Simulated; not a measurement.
# HfS2 (model structure): convergence and level of theory in optics, part 2 of 2

How far do the settings move the optical read-outs of HfS2 (model structure)? The structure is a model built here, which may or may not match a known phase.

DFT, PBE, plane-wave PAW, default files, scalar-relativistic, independent-particle optical response without local fields.

So far. Step 4 (Spin-orbit coupling): The static polarisability stays at 4.49 Å, the least direct gap goes from 2.07 to 1.98 eV, the onset goes from 2.07 to 1.98 eV and the strongest peak goes from 2.57 to 2.61 eV, at 9.3 times the base run's time. Step 5 (Coarser mesh, 6×6×1): The static polarisability stays at 4.49 Å, the least direct gap stays at 2.07 eV, the onset stays at 2.07 eV and the strongest peak stays at 2.57 eV, in 39 % of the base run's time.

## 6. One more variant

In this try the input is made faulty on purpose, to show what that does.

input.yaml reads:

```yaml
crystal:
  lattice:
    - [3.6526601399, 3.0e-09, 0.0]
    - [-1.8263300725, 3.1632964711, 0.0]
    - [0.0, 0.0, 17.89]
  atoms:
    - { symbol: Hf, position: [0.0, 0.0, 0.4999979872] }
    - { symbol: S, position: [0.6666666667, 0.3333333333, 0.5808273131] }
    - { symbol: S, position: [0.3333333333, 0.6666666667, 0.4191726869] }
kpoints:
  mp_grid: { grid: [8, 8, 1] }
scf:
  occupations: { method: fixed }
  max_iter: 60
hamiltonian:
  xc: pbe
  pseudopotentials: { kind: paw }
output:
  optics:
    e_range: [0, 15]
    de: 0.05
    sigma: 0.1
    nscf_kmesh: { grid: [15, 15, 1] }
    bands: { spectra_wanted_up_to: 15 }
    scissors: -12.0
```

Launch:

```sh
> dft run input.yaml --threads 4 --pin off --max-ram 8192MiB --backend cpu --events-out ev --progress --plain --runs-dir out
```

Numbers of over 12 decimals in the logs are rounded to 6 here.

The program printed:

```text
Warning: the atoms were moved onto the symmetric positions of the space group found under crystal.symmetry.tolerance 1.0e-5 (fractional; no operation is sought that the atoms, as they stand in a round, miss by more than twice it, and no atom is moved by as much as it), and the run uses the moved positions. Before a round's move an operation carried an atom to 4.80e-5 Å from where it should land, the largest such dist [...]
Engine: dft, aarch64-unknown-linux-gnu
Pseudopotentials: kind: paw
Pseudopotential: Hf, paw, valence charge 26, recommended cutoff 420 eV (normal), Hf.paw
Pseudopotential: S, paw, valence charge 6, recommended cutoff 420 eV (normal), S.paw
Functional definition: PBE
  parameter kappa = 0.804
  parameter beta = 0.066725
  exchange = pbe_x(kappa = kappa, mu = beta*pi^2/3)
  correlation = pbe_c(beta = beta)
Crystal: 3 atoms, lattice volume = 206.709 Å³
Basis set: ecut = 420 eV, 3935 PW (Γ)
Bands: 23, of which v1, the nominal top of the filled ones, is band 19 counted from 1 (18 counted from 0)
Symmetry: 12 space group operations
Space group: P-3m1 (ITA 164), of the structure as read, at distance tolerance 5.9e-5 Å
k-points: 10 of 64
Non-local potential: Hf, projectors of the file, l = 0: 3, l = 1: 2, l = 2: 2, l = 3: 3
Non-local potential: S, projectors of the file, l = 0: 2, l = 1: 2, l = 2: 2
PAW form: soft (Blöchl's): semilocal exchange-correlation on the pseudo side does not see the compensation charge
PAW one-centre angular grid: Hf, 590 points (default); XC on 64 Gauss nodes
PAW one-centre angular grid: S, 110 points (default); XC on 64 Gauss nodes
Initial density: superposition of atomic densities (neutral atoms: chi_scale 0, normalization atom), corrected by the library's trained network
Initial wavefunctions: pseudopotential atomic-orbital guess
Functional: x = pbe(κ = 0.804, μ = 0.219515), c = pbe(β = 0.066725)
SCF iter   1: F=—  HF=-17530.203274 eV  |F-HF|=—  |Δ(HF+E_count)|=         —  Δρ=9.38e-4  dr2=2.24e-3  ethr=1.77e-3  ⟨swp⟩=5.2  Hψ=963  notcnv=0  defer=15
preconditioner: auto → Resta (q_TF=auto, 2.057 Å⁻¹)  ε∞=2.5  [insulator: Δε(μ)=1.293 eV  Ē_g=11.679 eV  n_scr=28 (ndim 8)  ℏωp=14.1 eV  f_vac=0.660  ε∞_Penn≈2.5  vacuum switching on, ρ_ref=9.9e-3 e/Å³]
SCF iter   2: F=—  HF=-17530.203355 eV  |F-HF|=—  |Δ(HF+E_count)|=   8.07e-5  Δρ=4.85e-4  dr2=3.78e-4  ethr=5.90e-6  ⟨swp⟩=2.8  Hψ=559  notcnv=0  defer=20
SCF iter   3: F=—  HF=-17530.203967 eV  |F-HF|=—  |Δ(HF+E_count)|=   6.12e-4  Δρ=1.34e-4  dr2=1.03e-4  ethr=9.94e-7  ⟨swp⟩=2.0  Hψ=328  notcnv=0  defer=20
SCF iter   4: F=—  HF=-17530.204041 eV  |F-HF|=—  |Δ(HF+E_count)|=   7.34e-5  Δρ=4.68e-5  dr2=6.84e-6  ethr=2.71e-7  ⟨swp⟩=2.0  Hψ=290  notcnv=0  defer=17
[...]
SCF iter   8: F=—  HF=-17530.204073 eV  |F-HF|=—  |Δ(HF+E_count)|=   6.49e-9  Δρ=4.48e-7  dr2=4.01e-10  ethr=3.41e-11  ⟨swp⟩=2.0  Hψ=410  notcnv=0  defer=5
SCF iter   9: F=—  HF=-17530.204073 eV  |F-HF|=—  |Δ(HF+E_count)|=  4.84e-10  Δρ=1.10e-7  dr2=1.77e-11  ethr=1.06e-12  ⟨swp⟩=2.0  Hψ=387  notcnv=0  defer=5
SCF iter  10: F=-17530.204073 eV  HF=-17530.204073 eV  |F-HF|=2.18e-11  |Δ(HF+E_count)|=  1.82e-11  Δρ=1.53e-8  dr2=3.98e-13  ethr=1.00e-12  ⟨swp⟩=6.5  Hψ=863  notcnv=0
SCF 1 converged in 10 iterations: F = -17530.204073 eV  dr2 = 3.98e-13
[...]
NSCF: frozen V_eff on 27 k-points
WARN: output.optics: the band pass at 121 bands failed: optics analysis refused: output.optics.scissors = -12 eV cannot be applied: the least direct gap is 2.072205 eV, at k = (0.000000, 0.000000, 0.000000) in fractional coordinates (k-point 0, solve channel 0, both counted from 0), and the shift would move that transition to zero photon energy or below. Give a shift above -2.072205 eV, or none. The run goes on with spectra that are summed over 23 bands without it; where that sum gives spectra that were to be completed, the notice optics_band_completion says what they give
NSCF: frozen V_eff on 27 k-points
WARN: output.optics: not made: optics analysis refused: output.optics.scissors = -12 eV cannot be applied: the least direct gap is 2.072205 eV, at k = (0.000000, 0.000000, 0.000000) in fractional coordinates (k-point 0, solve channel 0, both counted from 0), and the shift would move that transition to zero photon energy or below. Give a shift above -2.072205 eV, or none. The run goes on to what it still can, and will not end as completed
SCF converged after 10 iterations
Free energy (F): -17530.204073 eV
Harris-Foulkes:  -17530.204073 eV  (|F-HF|=2.18e-11)
Internal energy: -17530.204073 eV  (E = F + TS)
E sigma→0 (E₀):  -17530.204073 eV
Fermi energy:    -1.439731 eV
--- Per-component energies (eV) ---
  E_band       = -602.800385
  E_kinetic    = 632.990769
  E_local      = -28739.700611  (includes V_loc(G=0)·N_el)
  E_nonlocal   = -1187.014046
  E_hartree    = 13857.660421
  E_xc         = -493.545728
  E_vxc        = -440.018223  (∫ρ·V_xc dr)
  E_paw        = -8127.188870  (= ΣΔE_a)
  E_vpaw       = 1415.620826  (= ΣTr[D̂ρ^β])
  E_aug_tail   = 0.000002  (compensation charges beyond the density's cutoff)
  E_ewald      = 6526.593990
  E_smearing   = -0.000000  (= −TS)
  E_closure    = -0.000000  (closes the sum)
  Σ components = -17530.204073   (vs F -17530.204073, Δ=0.00e0)
--- Band table (eV; the first three rows and the last of 10) ---
  k-point 0: bands = [... 15 lower, -4.0383, -2.2654, -1.4397, -1.4397, 0.6325, 0.6325, 1.3791, 3.8684]
  k-point 1: bands = [... 15 lower, -3.9491, -2.4120, -1.9732, -1.8190, 0.6113, 1.1211, 1.7075, 3.5770]
  k-point 2: bands = [... 15 lower, -3.7913, -3.7730, -2.3208, -1.9346, 0.2590, 1.8852, 2.2433, 3.5883]
  k-point 9: bands = [... 15 lower, -4.3835, -3.4425, -3.2948, -2.9523, 1.1610, 2.1480, 2.3708, 4.1432]
Error: optics analysis refused: output.optics.scissors = -12 eV cannot be applied: the least direct gap is 2.072205 eV, at k = (0.000000, 0.000000, 0.000000) in fractional coordinates (k-point 0, solve channel 0, both counted from 0), and the shift would move that transition to zero photon energy or below. Give a shift above -2.072205 eV, or none
```

Run time: 9.6 s. Hardware: 4 threads of Arm Neoverse V2, shared host; peak memory 0.77 GiB.

Reading the cycles: dr2 is the Hartree energy of the density residual (eV), the measure of convergence; HF is the Harris–Foulkes estimate of the energy, which meets the free energy F at convergence.

The run ended with an error after its SCF cycle had converged; no result of it is taken.

The program's message: “Error: optics analysis refused: output.optics.scissors = -12 eV cannot be applied: the least direct gap is 2.072205 eV, at k = (0.000000, 0.000000, 0.000000) in fractional coordinates (k-point 0, solv …”

The fault put into the input: a negative scissors shift larger than the direct gap (output.optics.scissors = -12.0).

The cure is to go back to the base run's input.

## 7. Settings drawn wide

A setting or two is moved away from the usual value to see whether the spectrum cares.

input.yaml: that of step 6 with these lines changed.

```diff
@@ -13,3 +13,2 @@
   occupations: { method: fixed }
-  max_iter: 60
 hamiltonian:
@@ -17,2 +16,3 @@
   pseudopotentials: { kind: paw }
+  dispersion: d4
 output:
@@ -24,2 +24 @@
     bands: { spectra_wanted_up_to: 15 }
-    scissors: -12.0
```

The program printed:

```text
[...]
Crystal: 3 atoms, lattice volume = 206.709 Å³
Basis set: ecut = 420 eV, 3935 PW (Γ)
Bands: 23, of which v1, the nominal top of the filled ones, is band 19 counted from 1 (18 counted from 0)
[...]
k-points: 10 of 64
[...]
SCF 1 converged in 10 iterations: F = -17530.782932 eV  dr2 = 3.98e-13
[...]
SCF converged after 10 iterations
Free energy (F): -17530.782932 eV
[...]
Fermi energy:    -1.439731 eV
[...]
(head of the table of spectra)
# eps_inf(xx yy zz) = 4.151982 4.151982 2.828415
# eps_inf_bands = all
# eps_inf_summed_bands(xx yy zz) = 4.137741 4.137741 2.813647
# eps_inf_completed(xx yy zz) = 4.151982 4.151982 2.828415
# k_sum = mesh_cells
# eps2_relative_error = 0.0007
# eps_inf_relative_error = 0.0038
# f_sum_n_eff(xx yy zz) = 21.188895 21.188895 21.119382 of n_electrons = 38.000000
# f_sum_n_eff_momentum_only(xx yy zz) = 22.968979 22.968979 22.970389
# n_bands = 60
# n_bands_set_by = photon_energy
# valid_up_to_ev = 20.509895
# evaluated_top_ev = 84.350000
# all_electron_strengths = true
# band_completion = completed
# lanczos_steps = 7
# wanted_up_to_ev = 15.000000
# change_inside_cells = 0.0002 (estimated)
```

Wall time 16 s (4 threads); peak memory 1.2 GiB; 63 s of CPU time.

This step gave:

| Property | Result |
| --- | --- |
| static polarisability along x | 4.487 Å |
| strongest absorbance peak | 2.567 eV |
| peak absorbance | 20.71 % |
| spectra valid up to | 20.51 eV |
| program's estimate of the k-sum error in Im epsilon | 0.07 % |
| electrons in the f-sum | 21.19 |

The absorbance of the free sheet has structure finer than the step of the table below, so its rows give means over 0.5 eV, whole bins alone (the curve runs from 0 to 15 eV). Peaks (eV: height): base run 2.55: 20.6, 4.60: 7.09, 5.35: 18.5, 6.35: 18.4, 8.80: 12.0, 9.80: 11.6, 13.35: 9.43; settings drawn wide 2.55: 20.6, 4.60: 7.09, 5.35: 18.5, 6.35: 18.4, 8.80: 12.0, 9.80: 11.6, 13.35: 9.43.

The runs together. The absorbance of the free sheet by photon energy; means over each step:

| photon energy (eV) | base run (%) | settings drawn wide (%) |
| --- | --- | --- |
| 1.5 | 0 | 0 |
| 2.0 | 1.65 | 1.65 |
| 2.5 | 15.4 | 15.4 |
| 3.0 | 8.50 | 8.50 |
| 3.5 | 3.86 | 3.86 |
| 4.0 | 3.13 | 3.13 |
| 4.5 | 5.29 | 5.29 |
| 5.0 | 6.44 | 6.44 |
| 5.5 | 15.6 | 15.6 |
| 6.0 | 14.8 | 14.8 |
| 6.5 | 15.1 | 15.1 |
| 7.0 | 14.3 | 14.3 |
| 7.5 | 10.4 | 10.4 |
| 8.0 | 9.79 | 9.79 |
| 8.5 | 9.33 | 9.33 |
| 9.0 | 10.4 | 10.4 |
| 9.5 | 9.46 | 9.46 |
| 10.0 | 10.8 | 10.8 |
| 10.5 | 7.27 | 7.27 |
| 11.0 | 6.42 | 6.42 |
| 11.5 | 5.85 | 5.85 |
| 12.0 | 7.27 | 7.27 |
| 12.5 | 7.04 | 7.04 |
| 13.0 | 7.27 | 7.27 |
| 13.5 | 7.88 | 7.88 |
| 14.0 | 7.12 | 7.12 |
| 14.5 | 5.27 | 5.27 |

The static polarisability stays at 4.49 Å, the least direct gap stays at 2.07 eV, the onset stays at 2.07 eV and the strongest peak stays at 2.57 eV, at about the same cost.

## 8. Line width, 0.3 eV

Only the lines' width or shape changes, not the transitions.

input.yaml: that of step 7 with these lines changed.

```diff
@@ -16,3 +16,2 @@
   pseudopotentials: { kind: paw }
-  dispersion: d4
 output:
@@ -21,3 +20,3 @@
     de: 0.05
-    sigma: 0.1
+    sigma: 0.3
     nscf_kmesh: { grid: [15, 15, 1] }
```

The program printed:

```text
[...]
Crystal: 3 atoms, lattice volume = 206.709 Å³
Basis set: ecut = 420 eV, 3935 PW (Γ)
Bands: 23, of which v1, the nominal top of the filled ones, is band 19 counted from 1 (18 counted from 0)
[...]
k-points: 10 of 64
[...]
SCF 1 converged in 10 iterations: F = -17530.204073 eV  dr2 = 3.98e-13
[...]
SCF converged after 10 iterations
Free energy (F): -17530.204073 eV
[...]
Fermi energy:    -1.439731 eV
[...]
(head of the table of spectra)
# eps_inf(xx yy zz) = 4.163555 4.163555 2.831682
# eps_inf_bands = all
# eps_inf_summed_bands(xx yy zz) = 4.149733 4.149733 2.817509
# eps_inf_completed(xx yy zz) = 4.163555 4.163555 2.831682
# k_sum = mesh_cells
# eps2_relative_error = 0.0008
# eps_inf_relative_error = 0.0038
# f_sum_n_eff(xx yy zz) = 21.253556 21.253556 21.197365 of n_electrons = 38.000000
# f_sum_n_eff_momentum_only(xx yy zz) = 23.054658 23.054658 23.067399
# n_bands = 62
# n_bands_set_by = photon_energy
# valid_up_to_ev = 20.810027
# evaluated_top_ev = 85.900000
# all_electron_strengths = true
# band_completion = completed
# lanczos_steps = 7
# wanted_up_to_ev = 15.000000
# change_inside_cells = 0.0002 (estimated)
```

It took 16 s on 4 threads; peak memory 1.1 GiB; 61 s of CPU time.

This step gave:

```
static polarisability along x                       : 4.504 Å
strongest absorbance peak                           : 6.279 eV
peak absorbance                                     : 16.00 %
bands summed                                        : 62
spectra valid up to                                 : 20.81 eV
program's estimate of the k-sum error in Im epsilon : 0.08 %
electrons in the f-sum                              : 21.25
```

The absorbance of the free sheet has structure finer than the step of the table below, so its rows give means over 0.25 eV, whole bins alone (the curve runs from 0 to 15 eV). Peaks (eV: height): base run 2.550: 20.6, 4.600: 7.09, 5.350: 18.5, 6.350: 18.4, 8.800: 12.0, 9.800: 11.6, 13.350: 9.43; line width, 0.3 eV 2.600: 15.3, 6.300: 16.0, 13.300: 8.17.

The runs together. The absorbance of the free sheet by photon energy; means over each step:

```csv
photon energy (eV),base run (%),"line width, 0.3 eV (%)"
1.25,0,3.4e-4
1.50,0,0.0185
1.75,0.00177,0.333
2.00,1.02,2.39
2.25,6.81,8.08
2.50,18.0,14.1
2.75,14.0,13.9
3.00,8.24,9.45
3.25,5.38,6.01
3.50,3.76,4.14
3.75,3.00,3.30
4.00,3.08,3.28
4.25,3.67,4.01
4.50,5.84,5.03
4.75,4.69,5.43
5.00,5.65,7.56
5.25,13.9,12.4
5.50,15.9,14.8
5.75,13.5,14.5
6.00,14.9,15.0
6.25,16.8,15.9
6.50,14.9,15.1
6.75,13.4,14.2
7.00,14.8,14.0
7.25,12.9,12.8
7.50,10.2,10.8
7.75,9.23,9.85
8.00,10.4,9.73
8.25,8.91,9.30
8.50,8.79,9.49
8.75,11.3,10.3
9.00,10.2,10.2
9.25,9.20,9.55
9.50,9.18,9.66
9.75,11.0,10.4
10.00,10.7,10.4
10.25,9.40,9.14
10.50,6.92,7.56
10.75,6.76,6.80
11.00,6.49,6.39
11.25,5.74,5.98
11.50,5.75,6.02
11.75,6.78,6.63
12.00,7.16,7.21
12.25,7.94,7.42
12.50,6.79,7.03
12.75,6.39,6.77
13.00,7.24,7.35
13.25,8.60,8.05
13.50,7.92,7.82
13.75,6.84,7.24
14.00,7.42,6.96
14.25,6.09,6.21
14.50,5.20,5.41
14.75,4.95,5.11
```

The static polarisability goes from 4.49 to 4.50 Å, the least direct gap stays at 2.07 eV, the onset stays at 2.07 eV and the strongest peak, at 2.57 eV before, now lies at 6.28 eV (another peak of like height takes the lead), at about the same cost.

## 9. Cost and result

Missteps, static runs and runs along another axis are left out of this table.

Times are for 4 threads of Arm Neoverse V2, shared host. The runs compared:

```csv
no.,run,strongest absorbance peak (eV),"onset (0.5 % absorbance, or the direct gap if higher) (eV)",static polarisability along x (Å),time,memory (GiB)
1,spectrum,2.567,2.072,4.487,17 s,1.1
2,spin-orbit coupling,2.611,1.981,4.487,2.6 min,2.1
3,"coarser mesh, 6×6×1",2.568,2.072,4.488,6.4 s,0.78
4,settings drawn wide,2.567,2.072,4.487,16 s,1.2
5,"line width, 0.3 eV",6.279,2.072,4.504,16 s,1.1
```

## 10. Results

| Quantity | Value |
| --- | --- |
| static polarisability along x | 4.49 Å |
| onset (0.5 % absorbance, or the direct gap if higher) | 2.07 eV |
| strongest absorbance peak | 2.57 eV |
| peak absorbance | 20.7 % |

The static polarisability changes by under 1 % in “line width, 0.3 eV”, “spin-orbit coupling”, “coarser mesh, 6×6×1” and “settings drawn wide”. Lines 0.1 eV wide carry a tail of absorption under the direct gap, past the threshold already at 1.99 eV. Excitons and phonon-assisted transitions are missing, and so are local fields; PBE gaps are as a rule too small, which pulls the onset down and the polarisability up. In the base run ε includes the program's bounded estimate of what the bands above those summed add. Spin-orbit coupling is left out of the base run although heavy atoms are present. In the base run the cell is 17.9 Å high, and the in-plane polarisability is (ε − 1) times that height over 4π; a run in another cell uses its own height.

[Logs are printed without paths, hosts, clocks, repeated set-up lines and the standing remarks that a program may print on its own settings, such as how far it seeks lower states.]

[Hosts, paths, dates, database ids (printed as entryN), source tags and the programs' standing remarks are cut or masked in the printed files.]
